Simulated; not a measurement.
**Charge state +2 of Cd_i (6-fold void) in CdSe (P6_3mc)**

One charge state (+2) of a self-interstitial in CdSe (P6_3mc), run in a cell of 72 host atoms with 1 Cd put in.

Main program and level: unnamed code; plane-wave PAW DFT, r2SCAN and PBEsol; relaxation and single points of a defect supercell at fixed charge in a uniform background.

### Step 1. The structure

The cell holds 73 atoms: 37 Cd and 36 Se. Its edges and angles: a = 13.023 Å, b = 13.023 Å, c = 14.159 Å, α = 90.0°, β = 90.0°, γ = 120.0°. It derives from CdSe (space group P6_3mc). Nearest the centre at fractional (0.667, 0.667, 0.344): Cd73 at 0.00 Å, Cd66 at 2.84 Å, Se68 at 2.84 Å, Cd42 at 2.84 Å, Se44 at 2.84 Å, Cd34 at 2.84 Å, Se36 at 2.84 Å, Se67 at 3.34 Å. The cell carries charge +2.

The host's dielectric constants go in as inputs: (8.02, 8.02, 8.09) for the electrons alone, (11.43, 11.43, 12.09) with the ions, computed on the host (DFPT, PBEsol, on the r2SCAN cell), and a cell off the functional's own equilibrium shifts the ionic part.

The cell's shortest repeat is 13.0 Å.

### Step 2. Geometry, r2SCAN

Random displacements of about 0.05 Å break the site symmetry at the start, so that the relaxation can reach a distorted minimum if there is one. Forces are taken at one point at (¼, ¼, ¼). The cell holds 2 electrons fewer than the neutral one, with a uniform background that keeps it neutral on the whole.

File qp2.relax/input.yaml:

```yaml
crystal:
  lattice:
    - [13.02269516, 0.0, 0.0]
    - [-6.51134758, 11.27798483, 0.0]
    - [0.0, 0.0, 14.15932694]
  atoms:
    - { symbol: Cd, position: [0.11111111, 0.22222222, 2.861e-05] }
    - { symbol: Cd, position: [0.22222222, 0.11111111, 0.25002861] }
    - { symbol: Se, position: [0.11111111, 0.22222222, 0.18797139] }
    - { symbol: Se, position: [0.22222222, 0.11111111, 0.43797139] }
    - { symbol: Cd, position: [0.11111111, 0.22222222, 0.50002861] }
    - { symbol: Cd, position: [0.22222222, 0.11111111, 0.75002861] }
    - { symbol: Se, position: [0.11111111, 0.22222222, 0.68797139] }
    - { symbol: Se, position: [0.22222222, 0.11111111, 0.93797139] }
    - { symbol: Cd, position: [0.11111111, 0.55555556, 2.861e-05] }
    - { symbol: Cd, position: [0.22222222, 0.44444444, 0.25002861] }
    - { symbol: Se, position: [0.11111111, 0.55555556, 0.18797139] }
    - { symbol: Se, position: [0.22222222, 0.44444444, 0.43797139] }
    - { symbol: Cd, position: [0.11111111, 0.55555556, 0.50002861] }
    - { symbol: Cd, position: [0.22222222, 0.44444444, 0.75002861] }
    - { symbol: Se, position: [0.11111111, 0.55555556, 0.68797139] }
    - { symbol: Se, position: [0.22222222, 0.44444444, 0.93797139] }
    - { symbol: Cd, position: [0.11111111, 0.88888889, 2.861e-05] }
    - { symbol: Cd, position: [0.22222222, 0.77777778, 0.25002861] }
    - { symbol: Se, position: [0.11111111, 0.88888889, 0.18797139] }
    - { symbol: Se, position: [0.22222222, 0.77777778, 0.43797139] }
    - { symbol: Cd, position: [0.11111111, 0.88888889, 0.50002861] }
    - { symbol: Cd, position: [0.22222222, 0.77777778, 0.75002861] }
    - { symbol: Se, position: [0.11111111, 0.88888889, 0.68797139] }
    - { symbol: Se, position: [0.22222222, 0.77777778, 0.93797139] }
    - { symbol: Cd, position: [0.44444444, 0.22222222, 2.861e-05] }
    - { symbol: Cd, position: [0.55555556, 0.11111111, 0.25002861] }
    - { symbol: Se, position: [0.44444444, 0.22222222, 0.18797139] }
    - { symbol: Se, position: [0.55555556, 0.11111111, 0.43797139] }
    - { symbol: Cd, position: [0.44444444, 0.22222222, 0.50002861] }
    - { symbol: Cd, position: [0.55555556, 0.11111111, 0.75002861] }
    - { symbol: Se, position: [0.44444444, 0.22222222, 0.68797139] }
    - { symbol: Se, position: [0.55555556, 0.11111111, 0.93797139] }
    - { symbol: Cd, position: [0.44444444, 0.55555556, 2.861e-05] }
    - { symbol: Cd, position: [0.55555556, 0.44444444, 0.25002861] }
    - { symbol: Se, position: [0.44444444, 0.55555556, 0.18797139] }
    - { symbol: Se, position: [0.55555556, 0.44444444, 0.43797139] }
    - { symbol: Cd, position: [0.44444444, 0.55555556, 0.50002861] }
    - { symbol: Cd, position: [0.55555556, 0.44444444, 0.75002861] }
    - { symbol: Se, position: [0.44444444, 0.55555556, 0.68797139] }
    - { symbol: Se, position: [0.55555556, 0.44444444, 0.93797139] }
    - { symbol: Cd, position: [0.44444444, 0.88888889, 2.861e-05] }
    - { symbol: Cd, position: [0.55555556, 0.77777778, 0.25002861] }
    - { symbol: Se, position: [0.44444444, 0.88888889, 0.18797139] }
    - { symbol: Se, position: [0.55555556, 0.77777778, 0.43797139] }
    - { symbol: Cd, position: [0.44444444, 0.88888889, 0.50002861] }
    - { symbol: Cd, position: [0.55555556, 0.77777778, 0.75002861] }
    - { symbol: Se, position: [0.44444444, 0.88888889, 0.68797139] }
    - { symbol: Se, position: [0.55555556, 0.77777778, 0.93797139] }
    - { symbol: Cd, position: [0.77777778, 0.22222222, 2.861e-05] }
    - { symbol: Cd, position: [0.88888889, 0.11111111, 0.25002861] }
    - { symbol: Se, position: [0.77777778, 0.22222222, 0.18797139] }
    - { symbol: Se, position: [0.88888889, 0.11111111, 0.43797139] }
    - { symbol: Cd, position: [0.77777778, 0.22222222, 0.50002861] }
    - { symbol: Cd, position: [0.88888889, 0.11111111, 0.75002861] }
    - { symbol: Se, position: [0.77777778, 0.22222222, 0.68797139] }
    - { symbol: Se, position: [0.88888889, 0.11111111, 0.93797139] }
    - { symbol: Cd, position: [0.77777778, 0.55555556, 2.861e-05] }
    - { symbol: Cd, position: [0.88888889, 0.44444444, 0.25002861] }
    - { symbol: Se, position: [0.77777778, 0.55555556, 0.18797139] }
    - { symbol: Se, position: [0.88888889, 0.44444444, 0.43797139] }
    - { symbol: Cd, position: [0.77777778, 0.55555556, 0.50002861] }
    - { symbol: Cd, position: [0.88888889, 0.44444444, 0.75002861] }
    - { symbol: Se, position: [0.77777778, 0.55555556, 0.68797139] }
    - { symbol: Se, position: [0.88888889, 0.44444444, 0.93797139] }
    - { symbol: Cd, position: [0.77777778, 0.88888889, 2.861e-05] }
    - { symbol: Cd, position: [0.88888889, 0.77777778, 0.25002861] }
    - { symbol: Se, position: [0.77777778, 0.88888889, 0.18797139] }
    - { symbol: Se, position: [0.88888889, 0.77777778, 0.43797139] }
    - { symbol: Cd, position: [0.77777778, 0.88888889, 0.50002861] }
    - { symbol: Cd, position: [0.88888889, 0.77777778, 0.75002861] }
    - { symbol: Se, position: [0.77777778, 0.88888889, 0.68797139] }
    - { symbol: Se, position: [0.88888889, 0.77777778, 0.93797139] }
    - { symbol: Cd, position: [0.666667, 0.666667, 0.344] }
  host:
    repeats: [3, 3, 2]
    atoms:
      - { symbol: Cd, position: [0.33333333, 0.66666667, 5.722e-05] }
      - { symbol: Cd, position: [0.66666667, 0.33333333, 0.50005722] }
      - { symbol: Se, position: [0.33333333, 0.66666667, 0.37594278] }
      - { symbol: Se, position: [0.66666667, 0.33333333, 0.87594278] }
total_charge: 2
basis:
  ecutwfc: 500
  xc_grid: 2
hamiltonian:
  xc: r2scan
  pseudopotentials: { kind: paw, paw: { folder: soft_1 } }
kpoints:
  mp_grid: { grid: [1, 1, 1], shift: [0.25, 0.25, 0.25] }
scf:
  occupations: { method: fixed }
  max_iter: 100
output:
  forces: true
  charged_corrections:
    epsilon: [8.02, 8.02, 8.09]
    static_epsilon: [11.43, 11.43, 12.09]
    defect_position: [0.666667, 0.666667, 0.344]
relax:
  f_tol: 0.02
  max_steps: 80
  random_displacement: { amplitude: 0.05, seed: 2430 }
checkpoint:
  write: "../qp2.relax.run"
  compress: false
  write_wavefunctions: true
  write_every: 100000
```

On the command line:

```bash
> dft run input.yaml --threads 32 --pin off --max-ram 56524MiB --backend cuda --events-out ev --progress --plain --runs-dir out --max-vram 78GiB
```

Log:

```text
Engine: dft, aarch64-unknown-linux-gnu
[...]
Pseudopotential: Cd, paw, valence charge 20, recommended cutoff 500 eV (meta_gga), soft_1/Cd.paw
Pseudopotential: Se, paw, valence charge 16, recommended cutoff 500 eV (meta_gga), soft_1/Se.paw
Functional definition: r2SCAN
[...]
Crystal: 73 atoms, lattice volume = 2079.577 Å³
Basis set: ecut = 500 eV, 52785 PW (Γ), exchange–correlation on 192×192×216 points (8 copies of the dense FFT grid, shifted against one another)
Bands: 789, of which v1, the nominal top of the filled ones, is band 657 counted from 1 (656 counted from 0)
[...]
k-points: 1
[...]
Functional: x = r2scan, c = r2scan; τ floored in thin density (d = 2e-4 eV/Å³)
[...]
SCF iter   2: F=—  HF=-503207.832076 eV  |F-HF|=—  |Δ(HF+E_count)|=    1.66e1  Δρ=1.95e-2  dr2=5.74e0  dr2_τ=6.07e-1  ethr=3.10e-3  ⟨swp⟩=3.0  Hψ=1176  notcnv=0  defer=130
[...]
SCF 1 converged in 8 iterations: F = -503207.462666 eV  dr2 = 9.94e-6
[...]
relax step   1: F+E_penalty+E_count = -503207.46266563 eV  Δ(F+E_penalty+E_count) = +0.000e0 eV  max|allowed force component| = 1.056e0 eV/Å  Δτ_max = 0.0000 Å  (8 SCF iters, dr2 threshold 1.00e-5 eV, [...]
[...]
SCF iter   2: F=—  HF=-503208.615987 eV  |F-HF|=—  |Δ(HF+E_count)|=    7.20e0  Δρ=3.73e-3  dr2=1.44e-1  dr2_τ=2.32e-2  ethr=1.30e-4  ⟨swp⟩=3.0  Hψ=1611  notcnv=0  defer=130
[...]
SCF iter   7: F=-503208.671552 eV  HF=-503208.671556 eV  |F-HF|=4.39e-6  |Δ(HF+E_count)|=   3.15e-5  Δρ=2.58e-5  dr2=1.15e-5  dr2_τ=4.93e-7  ethr=5.30e-9  ⟨swp⟩=3.0  Hψ=2107  notcnv=0
[...]
relax step   7: F+E_penalty+E_count = -503208.81115438 eV  Δ(F+E_penalty+E_count) = -2.261e-3 eV  max|allowed force component| = 6.174e-3 eV/Å  Δτ_max = 0.0202 Å  (8 SCF iters, accepted)
[...]
SCF 8 converged in 2 iterations: F = -503208.811154 eV  dr2 = 6.79e-9
[...]
SCF converged after 2 iterations
[...]
```

It took 16 s on 1 × NVIDIA GB200 with 32 threads of Arm Neoverse V2, shared host; peak memory 3.9 GiB; 35 s of CPU time.

Step by step:

```
step  energy less that of the first step (eV)  largest force component (eV/Å)
   1                                   0.0000                          1.0557
   2                                  -1.2089                          0.3113
   3                                  -1.3316                          0.0824
   4                                  -1.3444                          0.0438
   5                                  -1.3462                          0.0241
   6                                  -1.3462                          0.0405
   7                                  -1.3485                          0.0062
```

Relaxation step 6 was tried and not accepted.

The atoms that moved most (Å, from the sites as typed, ahead of the random displacement, the mean shift of all atoms taken out):

| atom | dx | dy | dz | length |
| --- | --- | --- | --- | --- |
| Cd66 | 0.218 | 0.090 | -0.134 | 0.271 |
| Cd34 | 0.031 | -0.232 | -0.135 | 0.270 |
| Cd42 | -0.205 | 0.118 | -0.128 | 0.269 |
| Cd37 | -0.108 | -0.044 | 0.120 | 0.167 |
| Cd69 | -0.017 | 0.113 | 0.120 | 0.166 |
| Cd61 | 0.089 | -0.054 | 0.121 | 0.160 |
| Se19 | 0.119 | 0.071 | -0.075 | 0.158 |
| Se27 | 0.000 | -0.138 | -0.074 | 0.157 |

The largest force component ends at 0.0062 eV/Å, within the tolerance of 0.02 eV/Å. The energy fell by 1.35 eV, counted from the randomly displaced start.

Neighbours of Cd73 at the end:

```
atom  distance (Å)
Se68         2.783
Se36         2.783
Se44         2.787
Cd42         3.057
Cd34         3.085
Cd66         3.085
Se67         3.183
Se35         3.185
```

### Step 3. Single point on the relaxed structure

The relaxed structure is kept and the sampling changed to a 2×2×2 shifted mesh. This run also reports how far each state near the gap is spread.

The sampling is now a 2×2×2 shifted mesh.

File qp2.point/input.yaml:

```yaml
crystal:
  checkpoint: "../qp2.relax.run"
  host: checkpoint
total_charge: 2
basis:
  ecutwfc: 500
  xc_grid: 2
hamiltonian:
  xc: r2scan
  pseudopotentials: { kind: paw, paw: { folder: soft_1 } }
kpoints:
  mp_grid: { grid: [2, 2, 2], shift: [0.5, 0.5, 0.5] }
scf:
  occupations: { method: fermi_dirac, width: 0.01 }
  max_iter: 100
output:
  forces: true
  eigenvalues: true
  charged_corrections:
    epsilon: [8.02, 8.02, 8.09]
    static_epsilon: [11.43, 11.43, 12.09]
    defect_position: [0.666667, 0.666667, 0.344]
  eigenstates: { localisation: true }
  populations: true
checkpoint:
  read: "../qp2.relax.run"
  write: "../qp2.point.run"
  compress: false
  write_wavefunctions: false
  write_every: 100000
```

Log:

```text
crystal.checkpoint: the structure is that of <dir>, a `relax` run, at its step 7: its result, under r2scan at a charge of 2 e; 73 atoms read, 0 with a starting moment; crystal.structure_sha256 for thi [...]
[...]
Crystal: 73 atoms, lattice volume = 2079.577 Å³
Basis set: ecut = 500 eV, 52785 PW (Γ), exchange–correlation on 192×192×216 points (8 copies of the dense FFT grid, shifted against one another)
Bands: 789, of which v1, the nominal top of the filled ones, is band 657 counted from 1 (656 counted from 0)
[...]
SCF iter   2: F=—  HF=-503207.799578 eV  |F-HF|=—  |Δ(HF+E_count)|=   1.15e-2  Δρ=4.44e-4  dr2=4.19e-3  dr2_τ=5.64e-5  ethr=1.10e-6  ⟨swp⟩=2.0  Hψ=3637  notcnv=0
[...]
SCF iter   6: F=—  HF=-503207.816241 eV  |F-HF|=—  |Δ(HF+E_count)|=   1.69e-6  Δρ=2.29e-6  dr2=1.45e-7  dr2_τ=5.31e-9  ethr=1.85e-10  ⟨swp⟩=2.0  Hψ=5192  notcnv=0
SCF iter   7: F=-503207.816241 eV  HF=-503207.816241 eV  |F-HF|=1.80e-8  |Δ(HF+E_count)|=  4.66e-10  Δρ=9.87e-7  dr2=2.62e-8  dr2_τ=8.53e-10  ethr=7.61e-12  ⟨swp⟩=4.0  Hψ=10425  notcnv=0
SCF 1 converged in 7 iterations: F = -503207.816241 eV  dr2 = 2.62e-8
[...]
SCF converged after 7 iterations
[...]
--- Löwdin populations: 73 sites ---
[...]
spilling = 0.004865 (of n_electrons = 1314.000000)
[...]
```

Run time: 11 s. Hardware: 1 × NVIDIA GB200 with 32 threads; peak memory 6.1 GiB; 2.3 min of CPU time.

The column dr2 measures how far the density is from self-consistency, as an energy; F and HF (Harris–Foulkes) agree once it is small.

Under r2SCAN at a 2×2×2 shifted mesh the largest force component on this structure is 0.03 eV/Å.

States next to the filling edge at the first k-point, on the run's own zero (eigenstates.tsv). The participation number counts the atoms that a state is spread over, of 73; bands count from 0.

```csv
spin,band,energy (eV),occupation,participation,largest share on,share
both,651,6.358,2.00,48.0,Se4,0.04
both,652,6.406,2.00,42.9,Se47,0.04
both,653,6.421,2.00,43.0,Se24,0.05
both,654,6.439,2.00,44.5,Se64,0.04
both,655,6.570,2.00,45.4,Se3,0.04
both,656,6.633,2.00,40.5,Se8,0.05
both,657,8.613,0.00,9.5,Cd73,0.29
both,658,9.203,0.00,62.7,Cd73,0.05
both,659,9.614,0.00,51.6,Cd29,0.05
both,660,9.693,0.00,59.4,Cd42,0.05
both,661,9.904,0.00,56.5,Cd34,0.04
```

Under r2SCAN at the first k-point of a 2×2×2 shifted mesh, the highest filled state is spread over 41 of 73 atoms, and the lowest empty one, 1.98 eV above it, is spread over 10 of 73 atoms.

### Step 4. Single point, PBEsol

PBEsol on the same structure is run to see how far the result rests on the functional, though not on the errors that semilocal functionals share; the sampling changes too, to one point at (¼, ¼, ¼), so differences hold both changes.

The sampling is now one point at (¼, ¼, ¼).

File qp2.pbesol/input.yaml:

```yaml
crystal:
  checkpoint: "../qp2.relax.run"
  host: checkpoint
total_charge: 2
basis:
  ecutwfc: 420
  xc_grid: 2
hamiltonian:
  xc: pbesol
  pseudopotentials: { kind: paw, paw: { folder: soft_1 }, xc_functional: pbe }
kpoints:
  mp_grid: { grid: [1, 1, 1], shift: [0.25, 0.25, 0.25] }
scf:
  occupations: { method: fermi_dirac, width: 0.01 }
  max_iter: 100
output:
  forces: true
  eigenvalues: true
  charged_corrections:
    epsilon: [8.02, 8.02, 8.09]
    static_epsilon: [11.43, 11.43, 12.09]
    defect_position: [0.666667, 0.666667, 0.344]
checkpoint:
  write: "../qp2.pbesol.run"
  compress: false
  write_wavefunctions: false
  write_every: 100000
```

Log:

```text
[...]
Crystal: 73 atoms, lattice volume = 2079.577 Å³
Basis set: ecut = 420 eV, 40691 PW (Γ), exchange–correlation on 180×180×192 points (8 copies of the dense FFT grid, shifted against one another)
Bands: 789, of which v1, the nominal top of the filled ones, is band 657 counted from 1 (656 counted from 0)
[...]
SCF iter   2: F=—  HF=-498143.073448 eV  |F-HF|=—  |Δ(HF+E_count)|=    2.02e1  Δρ=1.71e-2  dr2=4.87e0  ethr=3.10e-3  ⟨swp⟩=3.0  Hψ=1209  notcnv=0  defer=128
[...]
automatic band count: iteration 3 solves 761 bands in place of 789: the levels show a gap, and the empty bands left out lie too high to hold charge; the band table lists the bands solved (type scf.n_e [...]
[...]
SCF iter   8: F=—  HF=-498141.238554 eV  |F-HF|=—  |Δ(HF+E_count)|=   2.78e-2  Δρ=1.87e-5  dr2=1.91e-5  ethr=6.14e-9  ⟨swp⟩=2.0  Hψ=1169  notcnv=0  defer=100
SCF iter   9: F=—  HF=-498141.238568 eV  |F-HF|=—  |Δ(HF+E_count)|=   1.36e-5  Δρ=7.19e-6  dr2=1.72e-6  ethr=1.46e-9  ⟨swp⟩=2.0  Hψ=1170  notcnv=0  defer=100
[...]
SCF 1 converged in 11 iterations: F = -498141.238571 eV  dr2 = 3.00e-8
[...]
SCF converged after 11 iterations
[...]
```

The job ended after 2.9 s (1 × NVIDIA GB200 with 32 threads; peak memory 1.5 GiB).

Under PBEsol at one point at (¼, ¼, ¼) the largest force component on this structure is 0.07 eV/Å. Filled and empty levels lie 1.59 eV apart, against 1.98 eV under r2SCAN at the same k-points.

From the caveats of place-levels on the r2SCAN run of this state at a 2×2×2 shifted mesh, each cut to its opening words:

- charge +2: it parts from the run at its places by a charge that spreads by about 2.8 Å along one vector (2 Å or more is wide), by its potential at epsilon [8.02, 8.02, [...]
- charge +2: its displacements don't fall off away from the defect: farther atoms stand 0.047 Å off the host's places

### Step 5. Summary of results

| Property | Result |
| --- | --- |
| charge | +2 |
| total moment | none, the run has no spin polarisation |
| energy gained in the first finished relaxation of this state as set up | 1.35 eV, from the start as set up |
| largest displacement from the places given at the start (r2SCAN) | 0.27 Å |
| neighbours of Cd73 (r2SCAN) | Se 2.78, Se 2.78, Se 2.79, Cd 3.06, Cd 3.08, Cd 3.09 Å |
| highest filled state at the first k-point | spread over 41 of 73 atoms |
| lowest empty state at the first k-point | 1.98 eV above it, spread over 10 of 73 atoms |

What this shows: At charge +2 the cell relaxes by 1.35 eV from its start (a figure that depends in part on that start) in its first finished relaxation; after the last one (r2SCAN) atoms stand up to 0.27 Å from the places given at the start; at the first k-point the highest filled state is spread over 41 of 73 atoms and the lowest empty one lies 1.98 eV above it. place-levels (r2SCAN) holds charge +2 at 0 μB, and puts (+2/+1) at 1.13 eV above the valence top, with a gap of 1.10 eV. The energy fell by 1.348 eV from the randomly displaced start; against the sites as typed, Cd66 ends farthest off, by 0.27 Å, once the mean shift is taken out. Against a neutral run at the same places, place-levels reads the difference in charge as wide (2.78 Å where it is widest against the cell, wide from 1.95 Å); the carrier so read can be that of either run. Keep in mind: r2SCAN makes the gap too small and tends to spread out bound carriers; spin–orbit coupling, which can matter with heavy atoms, is left out.

[Logs are printed without paths, hosts, clocks, repeated set-up lines and the standing remarks that a program may print on its own settings, such as how far it seeks lower states.]

[Hosts, paths, dates, database ids (printed as entryN), source tags and the programs' standing remarks are cut or masked in the printed files.]

[A defect's name tells the site on which it was built; relaxed atoms can leave that site.]

[For some hosts the program warned that the k-mesh of the response run may be too coarse for force constants and the static dielectric constant; such warnings are not shown here.]
